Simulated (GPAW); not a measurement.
## Local fields in the dielectric function of BN (Fmm2)

Aim: the dielectric function of BN (Fmm2), with and without local fields.

Method: LDA and many-body steps on it, plane waves, in GPAW 26.7.0.

### 1. Set-up

Symmetry: Fmm2, No. 42, orthorhombic system. Conventional cell: a = 2.503 Å, b = 6.991 Å, c = 4.332 Å, α = 90.00°, β = 90.00°, γ = 90.00°. B has 3 N at 1.44 Å nearest. Nearest to N lie 3 B at 1.44 Å. Farther neighbours and most contacts between anions are not listed.

As a file:

```
B N
1.0
     0.00000    3.49532    2.16609
     1.25163    0.00000    2.16609
     1.25163    3.49532    0.00000
B N
1 1
Direct
  0.00005 0.00005 0.99995
  0.66667 0.66667 0.33333
```

The cell and positions are those that the Materials Project relaxed with its own functionals (PBE, PBE+U or r2SCAN), kept fixed. This is not the form that BN usually takes at ambient conditions.

### 2. Empty states on the mesh, 10×10×10 mesh, 25 bands

This step: GPAW 26.7.0; DFT, LDA, plane waves, PAW.

The sums over transitions need many empty states on a uniform mesh; this step solves for them.

run.py reads:

```python
import json
import numpy as np
from gpaw.mpi import world
from gpaw import GPAW

calc = GPAW('gs.gpw').fixed_density(kpts={'size': (10, 10, 10), 'gamma': True},
    nbands=31,
    convergence={'bands': 25},
    txt='nscf.txt')
calc.write('full.gpw', mode='all')
res = {}
kpts = calc.get_ibz_k_points()
res['kpts'] = kpts
res['eigenvalues'] = [calc.get_eigenvalues(kpt=k) for k in range(len(kpts))]
res['n_electrons'] = calc.get_number_of_electrons()

if world.rank == 0:
    with open('result.json', 'w') as f:
        json.dump(res, f, default=lambda x: x.tolist())
```

The run is started by

```sh
> mpirun -n 4 gpaw python run.py
```

Numbers of over 12 decimals in the logs are rounded to 6 here.

Log:

```text
Diagonalizing LCAO Hamiltonian
Converting LCAO to pw mode
convergence criteria:
- Maximum integral of absolute [eigenst]ate change: 4e-08 eV^2 / valence electron
maximum number of iterations: 100

SCF iterations
|iter     |     time |      energy | eigst |  dens |
|iter:   1|  |             | +3.63 |       |
|iter:   2|  |             | +1.98 |       |
|iter:   3|  |             | -0.32 |       |
[...]
|iter:   7|  |             | -6.42 |       |
|iter:   8|  |             | -7.25 |       |
|iter:   9|  |             | -7.87c|       |
SCF steps: 9
  __  _  _
 | _ |_)|_||  |
 |__||  | ||/\| - 26.7.0

Input parameters:
  mode=PW(ecut=600.0),
  convergence={'bands': 25},
  gpts=array([24, 24, 24]),
  kpts=MonkhorstPack(size=(10, 10, 10), gamma=True),
  maxiter=100,
  nbands=31,
  occupations=Occupations(name='fermi-dirac', width=0.001, fixmagmom=False),
  parallel={},
  xc=XC(name='LDA')
# Writing to full.gpw (mode='all')
  [... matrices ...]

timing:  # [seconds]
  Total: 0.061  # ━━━━━━━━━━━━━━━━━━━━━━━━━━━━━━━━━━━━━━━━━━━━━━━━━━━━━━━━━━━
```

The job ended after 20 s (4 MPI ranks of Intel Xeon Platinum 8488C (Sapphire Rapids), shared host; peak memory 0.77 GiB).

This step gave:

- gap: 3.702 eV
- k of the valence top: 0.5, 0.4, -0.2
- k of the conduction bottom: 0, 0.5, 0.5
- least direct gap: 4.607 eV
- k points computed: 171
- lowest point of the top converged band, above the valence top: 48.53 eV

On this mesh the gap is 3.702 eV.

### 3. RPA response

The response function is computed on a frequency grid, with local fields up to the given cutoff.

This step: linear response, RPA, on LDA, plane waves, PAW.

run.py reads:

```python
import json
import numpy as np
from gpaw.mpi import world
from gpaw.response.df import DielectricFunction

df = DielectricFunction('full.gpw',
    ecut=50,
    nbands=25,
    eta=0.2,
    frequencies={'type': 'nonlinear', 'domega0': 0.05, 'omega2': 10.0},
    intraband=False,
    txt='df.txt')
res = {'optical': {}, 'eels': []}
for d in 'xyz':
    y0, y = df.get_dielectric_function(direction=d, xc='RPA', filename=None)
    res['optical'][d] = [y0.real, y0.imag, y.real, y.imag]
res['w'] = df.get_frequencies()
for q_c in [[0.1, 0, 0], [0.2, 0, 0], [0.5, 0, 0], [0.8, 0, 0], [1.2, 0, 0]]:
    res['eels'].append(df.get_eels_spectrum(q_c=q_c, xc='RPA', filename=None))

if world.rank == 0:
    with open('result.json', 'w') as f:
        json.dump(res, f, default=lambda x: x.tolist())
```

The run is started by

```sh
> mpirun -n 4 gpaw python run.py
```

Log:

```text
Using integrator: PointIntegrator
NonLinearFrequencyDescriptor(from 0.000 to 77.361 eV, 369 points)
Nonperiodic BCs:  [False False False]
Using integrator: PointIntegrator
NonLinearFrequencyDescriptor(from 0.000 to 77.361 eV, 369 points)
Nonperiodic BCs:  [False False False]

Calculating chi0 body with:
    Ground state adapter containing:
    Number of spins: 1
    Number of kpoints: 1000
    Number of irreducible kpoints: 171
    Number of completely occupied states: 4
    Number of partially occupied states: 4
    Occupied states memory: 0.84375 M / cpu

    Linear response parametrization:
    q_c: [0.0, 0.0, 0.0]
    Number of frequency points: 369
    Planewave cutoff: 50.0
    Number of bands: 25
    Number of planewaves: 19
    Broadening (eta): 0.2
    comm.size: 4
    kncomm.size: 4
    blockcomm.size: 1

    Memory estimate of potentially large arrays:
        chi0_wGG: 2.032608 M / cpu
Integrating chi0 body.

Symmetries of q_c:
    Direct symmetries (Uq -> q): 4
    Indirect symmetries (TUq -> q): 4
In total 8 allowed symmetries.

  [... matrices ...]
171 groups of equivalent kpoints. 82.900000% reduction.

Integral kind: spectral function

Calculating chi0 optical extensions with:
    Ground state adapter containing:
    Number of spins: 1
    Number of kpoints: 1000
    Number of irreducible kpoints: 171
    Number of completely occupied states: 4
    Number of partially occupied states: 4
    Occupied states memory: 0.84375 M / cpu

    Linear response parametrization:
    Number of frequency points: 369
    Planewave cutoff: 50.0
    Number of bands: 25
    Number of planewaves: 19
    Broadening (eta): 0.2
Integrating chi0 head and wings.

Symmetries of q_c:
    Direct symmetries (Uq -> q): 4
    Indirect symmetries (TUq -> q): 4
In total 8 allowed symmetries.

  [... matrices ...]
171 groups of equivalent kpoints. 82.900000% reduction.

Integral kind: spectral function wings

Calculating chi0 body with:
    Ground state adapter containing:
    Number of spins: 1
    Number of kpoints: 1000
    Number of irreducible kpoints: 171
    Number of completely occupied states: 4
    Number of partially occupied states: 4
    Occupied states memory: 0.84375 M / cpu

    Linear response parametrization:
    q_c: [0.1, 0.0, 0.0]
    Number of frequency points: 369
    Planewave cutoff: 50.0
    Number of bands: 25
    Number of planewaves: 18
    Broadening (eta): 0.2
    comm.size: 4
    kncomm.size: 4
    blockcomm.size: 1

    Memory estimate of potentially large arrays:
        chi0_wGG: 1.824280 M / cpu
Integrating chi0 body.

Symmetries of q_c:
    Direct symmetries (Uq -> q): 1
    Indirect symmetries (TUq -> q): 0
In total 1 allowed symmetries.

  [... matrices ...]
1000 groups of equivalent kpoints. 0.0% reduction.

Integral kind: spectral function

[... 4 further calls ...]
```

Run time: 30 s. Hardware: 4 MPI ranks; peak memory 0.95 GiB; 2 min of CPU time.

This step gave:

* ε at zero frequency: 3.867
* the same without local fields: 4.185

The static value is 3.87.

The ε₂ has structure finer than the step of the table below, so its rows give means over 1 eV, whole bins alone (the curve runs from 0 to 39.8 eV). Peaks (eV: height): xx, no local fields 5.0: 9.36, 5.6: 9.05, 14.0: 6.89; xx, local fields 5.8: 8.46, 14.0: 6.28; yy, no local fields 9.8: 5.83, 13.4: 4.90; yy, local fields 9.8: 3.83, 15.0: 2.23; zz, no local fields 5.0: 10.0, 14.0: 7.07.

RPA, broadening 0.2 eV. Table of ε₂ by photon energy; means over each step:

```
photon energy (eV)  xx, no local fields  xx, local fields  yy, no local fields  yy, local fields  zz, no local fields  zz, local fields
                 1               0.0359            0.0327              0.00693           0.00513               0.0369            0.0335
                 2               0.0897            0.0812               0.0155            0.0116               0.0927            0.0836
                 3                0.216             0.193               0.0295            0.0229                0.227             0.202
                 4                 1.00             0.854               0.0810            0.0691                 1.11             0.935
                 5                 7.25              6.38                0.451             0.416                 7.58              6.69
                 6                 7.07              6.79                0.598             0.538                 6.67              6.36
                 7                 3.08              3.12                0.423             0.350                 3.19              3.27
                 8                 1.27              1.24                0.489             0.341                 1.13              1.12
                 9                0.978             0.945                 2.54              1.53                 1.14              1.10
                10                0.673             0.653                 5.07              3.38                0.660             0.655
                11                0.626             0.584                 3.81              2.60                0.650             0.618
                12                 1.16             0.979                 2.48              1.64                 1.11             0.946
                13                 4.34              3.79                 3.58              1.22                 4.04              3.48
                14                 6.22              5.73                 3.16              1.66                 6.23              5.69
                15                 5.67              5.57                 1.41              1.95                 5.91              5.79
                16                 3.10              3.17                0.839              1.12                 3.05              3.12
                17                 2.29              2.32                0.663             0.615                 2.37              2.38
                18                 1.87              1.87                0.759             0.588                 1.80              1.82
                19                 1.87              1.96                0.783             0.563                 1.93              2.01
                20                 1.32              1.39                0.951             0.691                 1.38              1.46
                21                0.823             0.905                0.807             0.657                0.742             0.830
                22                0.612             0.653                0.723             0.567                0.572             0.621
                23                0.682             0.709                0.672             0.523                0.753             0.776
                24                0.626             0.668                0.579             0.464                0.617             0.653
                25                0.465             0.501                0.575             0.377                0.444             0.486
                26                0.336             0.364                0.717             0.366                0.310             0.336
                27                0.350             0.371                 1.07             0.521                0.300             0.318
                28                0.311             0.320                0.932             0.677                0.277             0.290
                29                0.204             0.204                0.765             0.654                0.240             0.239
                30                0.174             0.169                0.686             0.611                0.236             0.224
                31                0.154             0.149                0.657             0.629                0.191             0.183
                32                0.174             0.164                0.547             0.706                0.205             0.193
                33                0.258             0.249                0.422             0.628                0.279             0.264
                34                0.274             0.270                0.347             0.579                0.250             0.263
                35                0.317             0.311                0.289             0.444                0.248             0.253
                36                0.302             0.319                0.309             0.448                0.252             0.255
                37                0.160             0.174                0.258             0.378                0.166             0.175
                38               0.0883            0.0941                0.271             0.368                0.144             0.151
                39               0.0732            0.0760                0.258             0.382               0.0956             0.101
```

The loss function has structure finer than the step of the table below, so its rows give means over 2 eV, whole bins alone (the curve runs from 0 to 39.8 eV). Peaks (eV: height): xx 7.6: 0.763, 26.0: 2.62, 28.0: 2.36, 36.2: 1.02; yy 12.4: 0.514, 16.8: 1.22, 21.2: 0.606, 34.4: 0.758; zz 7.8: 0.823, 22.0: 1.69, 26.0: 2.94.

Optical limit, local fields. Loss function against energy loss; means over each step:

```
energy loss (eV)       xx       yy       zz
               2  0.00338  0.00200  0.00344
               4   0.0186   0.0154   0.0198
               6    0.156   0.0684    0.159
               8    0.481   0.0365    0.471
              10    0.156    0.192    0.173
              12   0.0557    0.452   0.0577
              14    0.142    0.360    0.137
              16    0.283    0.850    0.285
              18    0.465    0.643    0.471
              20    0.584    0.505    0.546
              22     1.26    0.542     1.28
              24     1.56    0.456     1.54
              26     2.32    0.292     2.50
              28     2.09    0.405     1.79
              30    0.986    0.478     1.05
              32    0.479    0.562    0.581
              34    0.614    0.686    0.682
              36    0.873    0.601    0.705
              38    0.368    0.512    0.442
```

The -Im 1/eps(q) has structure finer than the step of the table below, so its rows give means over 2 eV, whole bins alone (the curve runs from 0 to 39.8 eV). Peaks (eV: height): q = 0.304 1/A 8.4: 0.561, 26.4: 1.95, 36.2: 0.863; q = 0.607 1/A 8.6: 0.552, 27.0: 1.72; q = 1.518 1/A 26.4: 0.741, 36.2: 1.05; q = 2.428 1/A 30.4: 0.380, 37.2: 0.519; q = 3.642 1/A 37.0: 0.511.

RPA, local fields; q along the first reciprocal vector. Table of -Im 1/eps(q) by energy loss; means over each step:

```
energy loss (eV)  q = 0.304 1/A  q = 0.607 1/A  q = 1.518 1/A  q = 2.428 1/A  q = 3.642 1/A
               2        0.00317        0.00264        0.00140         6.1e-4         5.8e-4
               4         0.0189         0.0139        0.00571        0.00266        0.00164
               6          0.144          0.102         0.0546         0.0264        0.00752
               8          0.448          0.357          0.141         0.0465         0.0310
              10          0.181          0.281          0.162         0.0553         0.0706
              12         0.0773         0.1000          0.176         0.0606          0.115
              14          0.138          0.131          0.148         0.0804          0.158
              16          0.285          0.238          0.165          0.109          0.162
              18          0.421          0.344          0.191          0.127          0.166
              20          0.733          0.539          0.233          0.143          0.199
              22           1.05          0.881          0.298          0.139          0.220
              24           1.73           1.36          0.382          0.142          0.219
              26           1.81           1.57          0.614          0.205          0.271
              28           1.58           1.49          0.647          0.263          0.344
              30           1.01           1.15          0.744          0.351          0.403
              32          0.621          0.821          0.820          0.346          0.407
              34          0.692          0.785          0.911          0.366          0.424
              36          0.779          0.785           1.00          0.437          0.461
              38          0.455          0.505          0.622          0.442          0.499
```

### 4. ALDA response

This step: linear response, ALDA, on LDA, plane waves, PAW.

Changes to run.py since step 3:

```diff
@@ -14,7 +14,7 @@
 for d in 'xyz':
-    y0, y = df.get_dielectric_function(direction=d, xc='RPA', filename=None)
+    y0, y = df.get_dielectric_function(direction=d, xc='ALDA', filename=None)
     res['optical'][d] = [y0.real, y0.imag, y.real, y.imag]
 res['w'] = df.get_frequencies()
-for q_c in [[0.1, 0, 0], [0.2, 0, 0], [0.5, 0, 0], [0.8, 0, 0], [1.2, 0, 0]]:
-    res['eels'].append(df.get_eels_spectrum(q_c=q_c, xc='RPA', filename=None))
+for q_c in [[0.5, 0, 0]]:
+    res['eels'].append(df.get_eels_spectrum(q_c=q_c, xc='ALDA', filename=None))
```

The run is started by

```sh
> mpirun -n 4 gpaw python run.py
```

Log:

```text
Using integrator: PointIntegrator
NonLinearFrequencyDescriptor(from 0.000 to 77.361 eV, 369 points)
Nonperiodic BCs:  [False False False]
Using integrator: PointIntegrator
NonLinearFrequencyDescriptor(from 0.000 to 77.361 eV, 369 points)
Nonperiodic BCs:  [False False False]

Calculating chi0 body with:
    Ground state adapter containing:
    Number of spins: 1
    Number of kpoints: 1000
    Number of irreducible kpoints: 171
    Number of completely occupied states: 4
    Number of partially occupied states: 4
    Occupied states memory: 0.84375 M / cpu

    Linear response parametrization:
    q_c: [0.0, 0.0, 0.0]
    Number of frequency points: 369
    Planewave cutoff: 50.0
    Number of bands: 25
    Number of planewaves: 19
    Broadening (eta): 0.2
    comm.size: 4
    kncomm.size: 4
    blockcomm.size: 1

    Memory estimate of potentially large arrays:
        chi0_wGG: 2.032608 M / cpu
Integrating chi0 body.

Symmetries of q_c:
    Direct symmetries (Uq -> q): 4
    Indirect symmetries (TUq -> q): 4
In total 8 allowed symmetries.

  [... matrices ...]
171 groups of equivalent kpoints. 82.900000% reduction.

Integral kind: spectral function

Calculating chi0 optical extensions with:
    Ground state adapter containing:
    Number of spins: 1
    Number of kpoints: 1000
    Number of irreducible kpoints: 171
    Number of completely occupied states: 4
    Number of partially occupied states: 4
    Occupied states memory: 0.84375 M / cpu

    Linear response parametrization:
    Number of frequency points: 369
    Planewave cutoff: 50.0
    Number of bands: 25
    Number of planewaves: 19
    Broadening (eta): 0.2
Integrating chi0 head and wings.

Symmetries of q_c:
    Direct symmetries (Uq -> q): 4
    Indirect symmetries (TUq -> q): 4
[...]
In total: 0.999995 of the surface norm square could be covered on average

Calculating ALDA kernel
Calculating f(G)
    Calculating PAW corrections

    RSHE of atom 0
      (l,m)   max weight  avg weight  included
[...]
[... further lines of this kind ...]
      In total: 0.999908 of the surface norm square is covered on average
      In total: 0.999908 of the surface norm square could be covered on average

[...]
(4,-2)  0.00000000  0.00000000  yes
      (4,-1)  0.00000000  0.00000000  yes
[...]
Calculating ALDA kernel
Calculating f(G)
    Calculating PAW corrections

[...]
[... further lines of this kind ...]
[...]
[... matrices ...]

Calculating chi0 body with:
    Ground state adapter containing:
    Number of spins: 1
    Number of kpoints: 1000
    Number of irreducible kpoints: 171
    Number of completely occupied states: 4
    Number of partially occupied states: 4
    Occupied states memory: 0.84375 M / cpu

    Linear response parametrization:
    q_c: [0.5, 0.0, 0.0]
    Number of frequency points: 369
    Planewave cutoff: 50.0
    Number of bands: 25
    Number of planewaves: 14
    Broadening (eta): 0.2
    comm.size: 4
    kncomm.size: 4
    blockcomm.size: 1

    Memory estimate of potentially large arrays:
        chi0_wGG: 1.103577 M / cpu
Integrating chi0 body.

Symmetries of q_c:
    Direct symmetries (Uq -> q): 1
    Indirect symmetries (TUq -> q): 1
In total 2 allowed symmetries.

  [... matrices ...]
504 groups of equivalent kpoints. 49.6% reduction.

Integral kind: spectral function

Calculating ALDA kernel
Calculating f(G)
    Calculating PAW corrections

    RSHE of atom 0
      (l,m)   max weight  avg weight  included
      In total: 0.999908 of the surface norm square is covered on average
      In total: 0.999908 of the surface norm square could be covered on average

    RSHE of atom 1
      (l,m)   max weight  avg weight  included
      In total: 0.999995 of the surface norm square is covered on average
      In total: 0.999995 of the surface norm square could be covered on average
```

Wall time 9.3 s (4 MPI ranks); peak memory 0.98 GiB.

This step gave:

| Quantity | Value |
| --- | --- |
| ε at zero frequency | 3.975 |
| the same without local fields | 4.185 |

The static value is 3.98.

(Continued in part 2 of 2.)

[Paths, hosts, dates, memory and timing lines, banners, echoed tables and standing remarks are left out of the program output.]

[Logs are printed without paths, hosts, clocks, repeated set-up lines and the standing remarks that a program may print on its own settings, such as how far it seeks lower states.]

[Runs of the session that timed out or met a known fault of the program may be left out.]

[Hosts, paths, dates, database ids (printed as entryN), source tags and the programs' standing remarks are cut or masked in the printed files.]
